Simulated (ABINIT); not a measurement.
Related calculations, starting from SnO2 (Cassiterite).

```cif
data_structure
_symmetry_space_group_name_H-M 'P 1'
_symmetry_Int_Tables_number 1
_cell_length_a 4.7380
_cell_length_b 4.7380
_cell_length_c 3.1865
_cell_angle_alpha 90.000
_cell_angle_beta 90.000
_cell_angle_gamma 90.000
_cell_volume 71.53
loop_
_atom_site_label
_atom_site_type_symbol
_atom_site_fract_x
_atom_site_fract_y
_atom_site_fract_z
_atom_site_occupancy
Sn1 Sn 0.00000 0.00000 0.00000 1
Sn2 Sn 0.50000 0.50000 0.50000 1
O3 O 0.30543 0.30543 0.00000 1
O4 O 0.19457 0.80543 0.50000 1
O5 O 0.69457 0.69457 0.00000 1
O6 O 0.80543 0.19457 0.50000 1
```

Geometry: measured (diffraction), ions relaxed with PBE. The runs that relaxed it are not among those shown.

Gaps on the mesh. One mesh (4×4×4), Godby-Needs plasmon pole, bands up to a fixed energy, so that their count changes with the cell; hydrostatic strain per length. The ions were relaxed in each strained cell. Program: ABINIT 10.8.3.

| run | strain (%) | PBE gap (eV) | G0W0 gap (eV) |
| --- | --- | --- | --- |
| -2 % | -2 | 1.962 | 3.611 |
| +0 % | 0 | 1.247 | 2.697 |
| +1 % | 1 | 0.918 | 2.258 |
| +2 % | 2 | 0.610 | 1.835 |

**Question.** Fit the last column against the strain by a parabola and predict the withheld run, -1 % (strain = -1). How good is the prediction?

A parabola y = a + b x + c x² by least squares on 4 rows; the slopes between neighbouring rows, -0.4570, -0.4390 and -0.4230 eV per %, show how far the series bends.

G0W0: 2.696 −0.4441 x +0.0066 x² eV, with an r.m.s. residual of 0.001 eV. It predicts 3.147 eV; the run gave 3.145 eV, a miss of −0.002 eV, 0 % of the range of the series. The prediction is good.

At zero strain the slopes are −338 (PBE) and −444 (G0W0) meV per %. A change of 1 % in length is 3 % in volume, so the volume deformation potential of this gap is -14.80 eV in G0W0.

Limits: not at the basis limit; no spin-orbit coupling; coarse k mesh.

Measured cost of this study's runs, whether or not they are used above (ABINIT, PBE, SnO2, 6 atoms, cutoff 42 Ha), all on 8 MPI ranks of Arm Neoverse N1, shared host:

| run | k-mesh | bands | screening cutoff | frequencies | runs | wall time |
| --- | --- | --- | --- | --- | --- | --- |
| SCF | 4×4×6 | – | – | – | 5 | 64 to 70 s each |
| states at fixed density | 4×4×4 | 115 to 124 | – | – | 5 | 1.9 to 2.2 min each |
| screening | 4×4×4 | 105 to 114 | 4.8 Ha | plasmon pole | 5 | 5.2 to 6.7 min each |
| G0W0 self-energy | 4×4×4 | 105 to 114 | 4.8 Ha | plasmon pole | 5 | 12 to 14 s each |

Each time is that of one step. Some steps read the files of earlier runs, which need not all be listed here.

[Paths, hosts, dates, memory and timing lines, banners, echoed tables and standing remarks are left out of the program output.]

[Logs are printed without paths, hosts, clocks, repeated set-up lines and the standing remarks that a program may print on its own settings, such as how far it seeks lower states.]

[Runs of the session that timed out or met a known fault of the program may be left out.]

[Hosts, paths, dates, database ids (printed as entryN), source tags and the programs' standing remarks are cut or masked in the printed files.]

[G0W0 gaps are taken among the corrected bands and points alone; a level outside them can change the order at an edge.]

[Where the unnamed code stands beside ABINIT at settings called matched, ABINIT's density can come from a denser mesh and the files from another edition; pairs whose starting gaps differed by over 0.03 eV were left out, so agreement reads better than it is.]
